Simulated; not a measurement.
# Collinear magnetic orders of Sr2YIrO6, part 2 of 3

A self-consistent run ends on one state, which hangs on the start. Several orders of Sr2YIrO6 are therefore started and their energies compared.

Plane-wave spin-polarised DFT; first run at PBEsol with U = 2 eV on Ir d; each input names its own settings.

So far, largest site moment (μB): step 2 (order 1, typed as ferro ++) 0.810.

### 3. Start 2: antiferro q=(1/2,0,0) +−+−

Level of this step: PBEsol with U = 2 eV on Ir d; plane-wave spin-polarised DFT, collinear, default PAW files, self-consistent single point.

Wavevectors q are in fractions of the reciprocal vectors of the first cell as typed.

Opposed moments come next; the k mesh has the same density, so that energies compare.

The shells start from the occupation matrices of the lowest run so far, in the hope that the orders share one orbital state.

The cell is doubled to 40 atoms to hold this order.

Contents of input.yaml:

```yaml
crystal:
  lattice:
    - [11.649772, 0.0, 0.0]
    - [0.0, 5.87991, 0.0]
    - [-5.76924, 0.0, 8.270439]
  atoms:
    - { symbol: Sr, position: [0.37065, 0.9641, 0.749209] }
    - { symbol: Sr, position: [0.87065, 0.9641, 0.749209] }
    - { symbol: Sr, position: [0.12935, 0.4641, 0.750791] }
    - { symbol: Sr, position: [0.62935, 0.4641, 0.750791] }
    - { symbol: Sr, position: [0.12935, 0.0359, 0.250791] }
    - { symbol: Sr, position: [0.62935, 0.0359, 0.250791] }
    - { symbol: Sr, position: [0.37065, 0.5359, 0.249209] }
    - { symbol: Sr, position: [0.87065, 0.5359, 0.249209] }
    - { symbol: "Y", position: [0.0, 0.5, 0.0] }
    - { symbol: "Y", position: [0.5, 0.5, 0.0] }
    - { symbol: "Y", position: [0.0, 0.0, 0.5] }
    - { symbol: "Y", position: [0.5, 0.0, 0.5] }
    - { symbol: Ir, position: [0.25, 0.0, 0.0], spin: 1.0 }
    - { symbol: Ir, position: [0.75, 0.0, 0.0], spin: -1.0 }
    - { symbol: Ir, position: [0.25, 0.5, 0.5], spin: 1.0 }
    - { symbol: Ir, position: [0.75, 0.5, 0.5], spin: -1.0 }
    - { symbol: O, position: [0.4035915, 0.518149, 0.734753] }
    - { symbol: O, position: [0.9035915, 0.518149, 0.734753] }
    - { symbol: O, position: [0.0964085, 0.018149, 0.765247] }
    - { symbol: O, position: [0.5964085, 0.018149, 0.765247] }
    - { symbol: O, position: [0.0964085, 0.481851, 0.265247] }
    - { symbol: O, position: [0.5964085, 0.481851, 0.265247] }
    - { symbol: O, position: [0.4035915, 0.981851, 0.234753] }
    - { symbol: O, position: [0.9035915, 0.981851, 0.234753] }
    - { symbol: O, position: [0.328524, 0.772219, 0.460586] }
    - { symbol: O, position: [0.828524, 0.772219, 0.460586] }
    - { symbol: O, position: [0.171476, 0.272219, 0.039414] }
    - { symbol: O, position: [0.671476, 0.272219, 0.039414] }
    - { symbol: O, position: [0.171476, 0.227781, 0.539414] }
    - { symbol: O, position: [0.671476, 0.227781, 0.539414] }
    - { symbol: O, position: [0.328524, 0.727781, 0.960586] }
    - { symbol: O, position: [0.828524, 0.727781, 0.960586] }
    - { symbol: O, position: [0.3669455, 0.199585, 0.962542] }
    - { symbol: O, position: [0.8669455, 0.199585, 0.962542] }
    - { symbol: O, position: [0.1330545, 0.699585, 0.537458] }
    - { symbol: O, position: [0.6330545, 0.699585, 0.537458] }
    - { symbol: O, position: [0.1330545, 0.800415, 0.037458] }
    - { symbol: O, position: [0.6330545, 0.800415, 0.037458] }
    - { symbol: O, position: [0.3669455, 0.300415, 0.462542] }
    - { symbol: O, position: [0.8669455, 0.300415, 0.462542] }
magnetization:
  spin_polarized: true
kpoints:
  mp_grid: { grid: [3, 6, 4] }
hamiltonian:
  xc: pbesol
  hubbard:
    occupation_matrices:
      a6_more:
        matrix:
          - [0.5662, 0.1681, -0.0395, -0.0189, 0.009]
          - [0.1681, 0.9234, 0.0121, 0.0023, -0.0197]
          - [-0.0395, 0.0121, 0.9606, -0.0341, -0.1026]
          - [-0.0189, 0.0023, -0.0341, 0.9455, -0.136]
          - [0.009, -0.0197, -0.1026, -0.136, 0.5639]
      a6_less:
        matrix:
          - [0.4961, 0.0504, -0.0355, 0.0164, -0.0002]
          - [0.0504, 0.5802, -0.0334, 0.044, -0.0144]
          - [-0.0355, -0.0334, 0.7092, -0.1022, -0.0299]
          - [0.0164, 0.044, -0.1022, 0.628, -0.0324]
          - [-0.0002, -0.0144, -0.0299, -0.0324, 0.492]
      a7_more:
        matrix:
          - [0.5662, 0.1681, 0.0395, -0.0189, -0.009]
          - [0.1681, 0.9234, -0.0121, 0.0023, 0.0197]
          - [0.0395, -0.0121, 0.9606, 0.0341, -0.1026]
          - [-0.0189, 0.0023, 0.0341, 0.9455, 0.136]
          - [-0.009, 0.0197, -0.1026, 0.136, 0.5639]
      a7_less:
        matrix:
          - [0.4961, 0.0504, 0.0355, 0.0164, 0.0002]
          - [0.0504, 0.5802, 0.0334, 0.044, 0.0144]
          - [0.0355, 0.0334, 0.7092, 0.1022, -0.0299]
          - [0.0164, 0.044, 0.1022, 0.628, 0.0324]
          - [0.0002, 0.0144, -0.0299, 0.0324, 0.492]
    sites:
      - { site: 12, l: d, u_eff: 2.0, starting_ns: [{ spin: up, occupation_matrix: a6_more }, { spin: down, occupation_matrix: a6_less }] }
      - { site: 13, l: d, u_eff: 2.0, starting_ns: [{ spin: up, occupation_matrix: a6_less }, { spin: down, occupation_matrix: a6_more }] }
      - { site: 14, l: d, u_eff: 2.0, starting_ns: [{ spin: up, occupation_matrix: a7_more }, { spin: down, occupation_matrix: a7_less }] }
      - { site: 15, l: d, u_eff: 2.0, starting_ns: [{ spin: up, occupation_matrix: a7_less }, { spin: down, occupation_matrix: a7_more }] }
    projectors: ortho-atomic
scf:
  occupations: { method: fermi_dirac, width: 0.02 }
  lower_state_search: "off"
checkpoint:
  write: ground.run
  compress: false
  write_wavefunctions: false
  write_every: 100000
```

Launch:

```bash
$ dft run input.yaml --threads 32 --pin off --max-ram 143360MiB --backend cuda --events-out ev --progress --plain --runs-dir out
```

Numbers of over 12 decimals in the logs are rounded to 6 here.

The log of the run:

```text
[...]
Crystal: 40 atoms, lattice volume = 566.522 Å³
Basis set: ecut = 420 eV, 11067 PW (Γ)
Bands: 210, of which v1, the nominal top of the filled ones, is band 168 counted from 1 (167 counted from 0)
Symmetry: 4 space group operations
[...]
k-points: 28 of 72
[...]
Starting moments: Σ|m| = 4 μB on 4 of 40 sites
Starting magnetic order: antiferromagnet; a translation exchanges its spin sublattices: spin-degenerate at every k-point
[...]
the translation (0.5, 0, 0) carries every atom to within crystal.symmetry.tolerance of an atom of its element with the starting moment reversed, but both spin channels are solved: the dense algebra is the device's
SCF iter   1: F=—  HF=-103822.901986 eV  |F-HF|=—  |Δ(HF+E_count)|=         —  Δρ=4.63e-2 (↑4.63e-2 ↓4.63e-2)  dr2=9.39e1  dr2_m=1.08e0  M=0.000 μB ∫|m|=7.101 μB  β_m=1.00  ethr=3.10e-3  ⟨swp⟩=7.8  Hψ=55900  notcnv=0  defer=534
[...]
SCF iter   2: F=—  HF=-103812.669636 eV  |F-HF|=—  |Δ(HF+E_count)|=    1.02e1  Δρ=2.86e-2 (↑2.86e-2 ↓2.86e-2)  dr2=4.02e1  dr2_m=5.00e-2  M=0.000 μB ∫|m|=7.666 μB  β_m=1.00  ethr=3.10e-3  ⟨swp⟩=3.0  Hψ=18841  notcnv=0  defer=1762
[...]
SCF iter   8: F=—  HF=-103803.469173 eV  |F-HF|=—  |Δ(HF+E_count)|=   8.65e-3  Δρ=1.43e-3 (↑1.43e-3 ↓1.43e-3)  dr2=2.81e-3  dr2_m=9.58e-3  M=-0.000 μB ∫|m|=7.603 μB  β_m=0.30  ethr=4.09e-6  ⟨swp⟩=2.0  Hψ=17406  notcnv=0  defer=1726
[...]
SCF iter  13: F=—  HF=-103803.491819 eV  |F-HF|=—  |Δ(HF+E_count)|=   2.22e-3  Δρ=2.12e-4 (↑2.12e-4 ↓2.12e-4)  dr2=3.18e-4  dr2_m=9.32e-5  M=-0.000 μB ∫|m|=7.605 μB  β_m=0.98  ethr=2.97e-7  ⟨swp⟩=3.0  Hψ=23335  notcnv=0  defer=1726
[...]
SCF iter  20: F=—  HF=-103803.492440 eV  |F-HF|=—  |Δ(HF+E_count)|=   1.82e-7  Δρ=3.92e-6 (↑3.92e-6 ↓3.91e-6)  dr2=6.23e-7  dr2_m=2.05e-8  M=0.000 μB ∫|m|=7.603 μB  β_m=0.88  ethr=3.38e-9  ⟨swp⟩=2.0  Hψ=19442  notcnv=0  defer=1726
[...]
SCF iter  22: F=-103803.492440 eV  HF=-103803.492440 eV  |F-HF|=3.81e-9  |Δ(HF+E_count)|=   9.37e-9  Δρ=8.99e-7 (↑8.89e-7 ↓8.99e-7)  dr2=1.60e-8  dr2_m=1.39e-9  M=0.000 μB ∫|m|=7.603 μB  ethr=2.98e-11  ⟨swp⟩=3.0  Hψ=23322  notcnv=0
SCF 1 converged in 22 iterations: F = -103803.492440 eV  dr2 = 1.60e-8
[...]
SCF converged after 22 iterations
Magnetization: 0.0000 μB (168.0000 up, 168.0000 down)
Absolute magnetization: 7.6134 μB (∫|ρ↑−ρ↓|, with the PAW one-centre terms)
[...]
Per-site moments (μB) at R_I (Å): [(0.00225492, 1.056317), (-0.00225492, 1.056317), (0.00225492, 1.056317), (-0.00225492, 1.056317), (0.00225492, 1.056317), (-0.00225492, 1.056317), (0.00225492, 1.056317), (-0.00225492, 1.056317), (5.5467063607482424e-9, 0.921410), (5.546706211355716e-9, 0.921410), (5.546706310997323e-9, 0.921410), (5.5467062295004145e-9, 0.921410), (0.794465, 0.821363), (-0.794465, 0.821363), (0.794465, 0.821363), ( [...]
Free energy (F): -103803.492440 eV
[...]
Internal energy: -103803.489985 eV  (E = F + TS)
E sigma→0 (E₀):  -103803.491212 eV
Entropy (-TS):   -0.002455 eV (-0.061 meV/atom)
Fermi energy:    10.006543 eV
[...]
--- Specified on-site occupations, and those of the state reported ---
  electrons in the specified blocks: 27.4604 specified, 27.3983 found
  site 12 (l=d) ↓: largest change of an orbital's occupation 0.1646; electrons 2.9055 specified, 2.9024 found; spectral distance 0.1525
[...]
site 13 (l=d) ↑: largest change of an orbital's occupation 0.1646; electrons 2.9055 specified, 2.9024 found; spectral distance 0.1525
[...]
Occupation matrices written to <dir>
```

Run time: 4.5 s. Hardware: 1 × NVIDIA GB200 with 32 threads of Arm Neoverse V2, shared host; peak memory 2.3 GiB.

Site moment by element, in μB:

```
element  atoms   mean  spread (r.m.s.)   least  largest
     Sr      8  0.000            0.002  -0.002    0.002
      Y      4  0.000            0.000   0.000    0.000
     Ir      4  0.000            0.794  -0.794    0.794
      O     24  0.000            0.101  -0.113    0.113
```

The atoms farthest from the mean of their element:

```
atom        x, y, z (Å)  site moment (μB)
Ir13   2.91, 0.00, 0.00             0.794
Ir14   8.74, 0.00, 0.00            -0.794
Ir15   0.03, 2.94, 4.14             0.794
Ir16   5.85, 2.94, 4.14            -0.794
 O36   4.27, 4.11, 4.45            -0.113
 O35  -1.55, 4.11, 4.45             0.113
 O34   4.55, 1.17, 7.96            -0.113
 O33  -1.28, 1.17, 7.96             0.113
```

The run ends antiferromagnetic, with moments up to 0.794 μB, 1.39 meV an atom above the first run in free energy.

### 4. Start 3: antiferro q=(0,0,1/2) +−+−

The density is converged from the given moments; the state reached depends on that start.

The shells start from the occupation matrices of the lowest run so far, in the hope that the orders share one orbital state.

This order needs a doubled cell of 40 atoms.

This run holds the same structure in another cell (a 11.650 → 5.825 Å, c 10.084 → 20.168 Å).

input.yaml, the sections that differ from step 3:

```yaml
crystal:
  lattice:
    - [5.824886, 0.0, 0.0]
    - [0.0, 5.87991, 0.0]
    - [-11.53848, 0.0, 16.540878]
  atoms:
    - { symbol: Sr, position: [0.7413, 0.9641, 0.3746045] }
    - { symbol: Sr, position: [0.7413, 0.9641, 0.8746045] }
    - { symbol: Sr, position: [0.2587, 0.4641, 0.3753955] }
    - { symbol: Sr, position: [0.2587, 0.4641, 0.8753955] }
    - { symbol: Sr, position: [0.2587, 0.0359, 0.1253955] }
    - { symbol: Sr, position: [0.2587, 0.0359, 0.6253955] }
    - { symbol: Sr, position: [0.7413, 0.5359, 0.1246045] }
    - { symbol: Sr, position: [0.7413, 0.5359, 0.6246045] }
    - { symbol: "Y", position: [0.0, 0.5, 0.0] }
    - { symbol: "Y", position: [0.0, 0.5, 0.5] }
    - { symbol: "Y", position: [0.0, 0.0, 0.25] }
    - { symbol: "Y", position: [0.0, 0.0, 0.75] }
    - { symbol: Ir, position: [0.5, 0.0, 0.0], spin: 1.0 }
    - { symbol: Ir, position: [0.5, 0.0, 0.5], spin: -1.0 }
    - { symbol: Ir, position: [0.5, 0.5, 0.25], spin: 1.0 }
    - { symbol: Ir, position: [0.5, 0.5, 0.75], spin: -1.0 }
    - { symbol: O, position: [0.807183, 0.518149, 0.3673765] }
    - { symbol: O, position: [0.807183, 0.518149, 0.8673765] }
    - { symbol: O, position: [0.192817, 0.018149, 0.3826235] }
    - { symbol: O, position: [0.192817, 0.018149, 0.8826235] }
    - { symbol: O, position: [0.192817, 0.481851, 0.1326235] }
    - { symbol: O, position: [0.192817, 0.481851, 0.6326235] }
    - { symbol: O, position: [0.807183, 0.981851, 0.1173765] }
    - { symbol: O, position: [0.807183, 0.981851, 0.6173765] }
    - { symbol: O, position: [0.657048, 0.772219, 0.230293] }
    - { symbol: O, position: [0.657048, 0.772219, 0.730293] }
    - { symbol: O, position: [0.342952, 0.272219, 0.019707] }
    - { symbol: O, position: [0.342952, 0.272219, 0.519707] }
    - { symbol: O, position: [0.342952, 0.227781, 0.269707] }
    - { symbol: O, position: [0.342952, 0.227781, 0.769707] }
    - { symbol: O, position: [0.657048, 0.727781, 0.480293] }
    - { symbol: O, position: [0.657048, 0.727781, 0.980293] }
    - { symbol: O, position: [0.733891, 0.199585, 0.481271] }
    - { symbol: O, position: [0.733891, 0.199585, 0.981271] }
    - { symbol: O, position: [0.266109, 0.699585, 0.268729] }
    - { symbol: O, position: [0.266109, 0.699585, 0.768729] }
    - { symbol: O, position: [0.266109, 0.800415, 0.018729] }
    - { symbol: O, position: [0.266109, 0.800415, 0.518729] }
    - { symbol: O, position: [0.733891, 0.300415, 0.231271] }
    - { symbol: O, position: [0.733891, 0.300415, 0.731271] }
kpoints:
  mp_grid: { grid: [6, 6, 2] }
# magnetization, hamiltonian, scf, checkpoint: as in step 3
```

The log of the run:

```text
[...]
Crystal: 40 atoms, lattice volume = 566.522 Å³
Basis set: ecut = 420 eV, 11059 PW (Γ)
Bands: 210, of which v1, the nominal top of the filled ones, is band 168 counted from 1 (167 counted from 0)
Symmetry: 2 space group operations
[...]
k-points: 32 of 72 (time reversal used)
[...]
Free energy (F): -103803.485791 eV
[...]
Internal energy: -103803.480408 eV  (E = F + TS)
E sigma→0 (E₀):  -103803.483100 eV
Entropy (-TS):   -0.005382 eV (-0.135 meV/atom)
Fermi energy:    9.983109 eV
[...]
--- Specified on-site occupations, and those of the state reported ---
  electrons in the specified blocks: 27.4604 specified, 27.4038 found
[...]
Occupation matrices written to <dir>
[key lines of the parts left out:]
SCF converged after 22 iterations
Magnetization: -0.0000 μB (168.0000 up, 168.0000 down)
```

Elapsed: 6.4 s, on 1 × NVIDIA GB200 with 32 threads; peak memory 2.4 GiB.

Site moment by element, in μB:

```
element  atoms   mean  spread (r.m.s.)   least  largest
     Sr      8  0.000            0.004  -0.006    0.006
      Y      4  0.000            0.001  -0.001    0.001
     Ir      4  0.000            0.800  -0.800    0.800
      O     24  0.000            0.106  -0.121    0.121
```

The atoms farthest from the mean of their element:

```
atom         x, y, z (Å)  site moment (μB)
Ir13    2.91, 0.00, 0.00             0.800
Ir14   -2.86, 0.00, 8.27            -0.800
Ir15    0.03, 2.94, 4.14             0.800
Ir16  -5.74, 2.94, 12.41            -0.800
 O37    1.33, 4.71, 0.31             0.121
 O39    1.61, 1.77, 3.83             0.121
 O38   -4.44, 4.71, 8.58            -0.121
 O40  -4.16, 1.77, 12.10            -0.121
```

The run ends antiferromagnetic, with moments up to 0.800 μB, 1.56 meV an atom above the first run in free energy.

### 5. Start 4: antiferro q=(0,1/2,0) +−+−

To compare like with like, the orbital state of the lowest run so far is carried over.

The cell is doubled to 40 atoms to hold this order.

This run holds the same structure in another cell (b 5.880 → 11.760 Å, c 20.168 → 10.084 Å).

input.yaml, the sections that differ from step 4:

```yaml
crystal:
  lattice:
    - [5.824886, 0.0, 0.0]
    - [0.0, 11.75982, 0.0]
    - [-5.76924, 0.0, 8.270439]
  atoms:
    - { symbol: Sr, position: [0.7413, 0.48205, 0.749209] }
    - { symbol: Sr, position: [0.7413, 0.98205, 0.749209] }
    - { symbol: Sr, position: [0.2587, 0.23205, 0.750791] }
    - { symbol: Sr, position: [0.2587, 0.73205, 0.750791] }
    - { symbol: Sr, position: [0.2587, 0.01795, 0.250791] }
    - { symbol: Sr, position: [0.2587, 0.51795, 0.250791] }
    - { symbol: Sr, position: [0.7413, 0.26795, 0.249209] }
    - { symbol: Sr, position: [0.7413, 0.76795, 0.249209] }
    - { symbol: "Y", position: [0.0, 0.25, 0.0] }
    - { symbol: "Y", position: [0.0, 0.75, 0.0] }
    - { symbol: "Y", position: [0.0, 0.0, 0.5] }
    - { symbol: "Y", position: [0.0, 0.5, 0.5] }
    - { symbol: Ir, position: [0.5, 0.0, 0.0], spin: 1.0 }
    - { symbol: Ir, position: [0.5, 0.5, 0.0], spin: -1.0 }
    - { symbol: Ir, position: [0.5, 0.25, 0.5], spin: 1.0 }
    - { symbol: Ir, position: [0.5, 0.75, 0.5], spin: -1.0 }
    - { symbol: O, position: [0.807183, 0.2590745, 0.734753] }
    - { symbol: O, position: [0.807183, 0.7590745, 0.734753] }
    - { symbol: O, position: [0.192817, 0.0090745, 0.765247] }
    - { symbol: O, position: [0.192817, 0.5090745, 0.765247] }
    - { symbol: O, position: [0.192817, 0.2409255, 0.265247] }
    - { symbol: O, position: [0.192817, 0.7409255, 0.265247] }
    - { symbol: O, position: [0.807183, 0.4909255, 0.234753] }
    - { symbol: O, position: [0.807183, 0.9909255, 0.234753] }
    - { symbol: O, position: [0.657048, 0.3861095, 0.460586] }
    - { symbol: O, position: [0.657048, 0.8861095, 0.460586] }
    - { symbol: O, position: [0.342952, 0.1361095, 0.039414] }
    - { symbol: O, position: [0.342952, 0.6361095, 0.039414] }
    - { symbol: O, position: [0.342952, 0.1138905, 0.539414] }
    - { symbol: O, position: [0.342952, 0.6138905, 0.539414] }
    - { symbol: O, position: [0.657048, 0.3638905, 0.960586] }
    - { symbol: O, position: [0.657048, 0.8638905, 0.960586] }
    - { symbol: O, position: [0.733891, 0.0997925, 0.962542] }
    - { symbol: O, position: [0.733891, 0.5997925, 0.962542] }
    - { symbol: O, position: [0.266109, 0.3497925, 0.537458] }
    - { symbol: O, position: [0.266109, 0.8497925, 0.537458] }
    - { symbol: O, position: [0.266109, 0.4002075, 0.037458] }
    - { symbol: O, position: [0.266109, 0.9002075, 0.037458] }
    - { symbol: O, position: [0.733891, 0.1502075, 0.462542] }
    - { symbol: O, position: [0.733891, 0.6502075, 0.462542] }
kpoints:
  mp_grid: { grid: [6, 3, 4] }
# magnetization, hamiltonian, scf, checkpoint: as in step 4
```

The log of the run:

```text
[...]
Crystal: 40 atoms, lattice volume = 566.522 Å³
Basis set: ecut = 420 eV, 11031 PW (Γ)
Bands: 210, of which v1, the nominal top of the filled ones, is band 168 counted from 1 (167 counted from 0)
Symmetry: 2 space group operations
[...]
k-points: 28 of 72 (time reversal used)
[...]
Free energy (F): -103803.457248 eV
[...]
Internal energy: -103803.456170 eV  (E = F + TS)
E sigma→0 (E₀):  -103803.456709 eV
Entropy (-TS):   -0.001078 eV (-0.027 meV/atom)
Fermi energy:    10.000591 eV
[...]
--- Specified on-site occupations, and those of the state reported ---
  electrons in the specified blocks: 27.4604 specified, 27.3868 found
[...]
Occupation matrices written to <dir>
[key lines of the parts left out:]
SCF converged after 25 iterations
Magnetization: -0.0000 μB (168.0000 up, 168.0000 down)
```

Run time: 6.6 s. Hardware: 1 × NVIDIA GB200 with 32 threads; peak memory 2.4 GiB.

The run ends antiferromagnetic, with moments up to 0.792 μB, 2.27 meV an atom above the first run in free energy.

[end of part 2 of 3]

[Logs and program files are shortened in this print: banners, set-up blocks, solver, clock and traceback lines can be left out without a mark of their own.]

[Logs are printed without paths, hosts, clocks, repeated set-up lines and the standing remarks that a program may print on its own settings, such as how far it seeks lower states.]

[Hosts, paths, dates, database ids (printed as entryN), source tags and the programs' standing remarks are cut or masked in the printed files.]

[Where a cell is said to come from a database of computed structures, the database is the Materials Project.]
